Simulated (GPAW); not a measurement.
# Calculated records

## How the form of the self-energy moves the gap of BiTeI (P3m1)

It takes space group P3m1 (No. 156, trigonal). Conventional cell: a = 4.339 Å, b = 4.339 Å, c = 6.854 Å, α = 90.00°, β = 90.00°, γ = 120.00°. Nearest to Bi lie 3 Te at 2.98 Å and 3 I at 3.20 Å. Nearest to Te lie 3 Bi at 2.98 Å. Nearest to I lie 3 Bi at 3.20 Å. Farther neighbours and most contacts between anions are not listed.

```yaml
method: DFT, LDA, plane waves, PAW (and 1 further level or step)
program: GPAW 26.7.0
settings_of_one_run: cutoff 450 eV, GPAW PAW setups 1.2.1 data release, 3×3×4 k-mesh, nbands 263
cost: 3 runs, 19 min in all on 4 MPI ranks of Intel Xeon Platinum 8488C (Sapphire Rapids), shared host (the runs of this entry)
notes: The lattice is a measured one from papers, the positions are the Materials Project’s; both are kept fixed. Limits: no spin-orbit coupling. Bands and cutoff are finite, so the gap is not at the basis limit. The miss can reach some tenths of an eV and take either sign; the mesh is an error of its own. The 3×3×4 mesh is coarse for this cell, which bears on the long-range parts of exchange and screening.
g0w0_godby_needs_plasmon_pole: 1.701 eV
g0w0_with_ralda_vertex: 1.689 eV
known_limits: not at the basis limit; no spin-orbit coupling; coarse k mesh
```

G0W0 with rALDA vertex: −0.012 eV against G0W0, Godby-Needs plasmon pole, at other bands or cutoff, so not like for like. With the rALDA kernel as a vertex the gap is 1.66 eV (in the polarisability), 1.75 eV (in the self-energy) and 1.71 eV (in both), against 1.70 eV without.

[Paths, hosts, dates, memory and timing lines, banners, echoed tables and standing remarks are left out of the program output.]

[Logs are printed without paths, hosts, clocks, repeated set-up lines and the standing remarks that a program may print on its own settings, such as how far it seeks lower states.]

[Runs of the session that timed out or met a known fault of the program may be left out.]

[Hosts, paths, dates, database ids (printed as entryN), source tags and the programs' standing remarks are cut or masked in the printed files.]
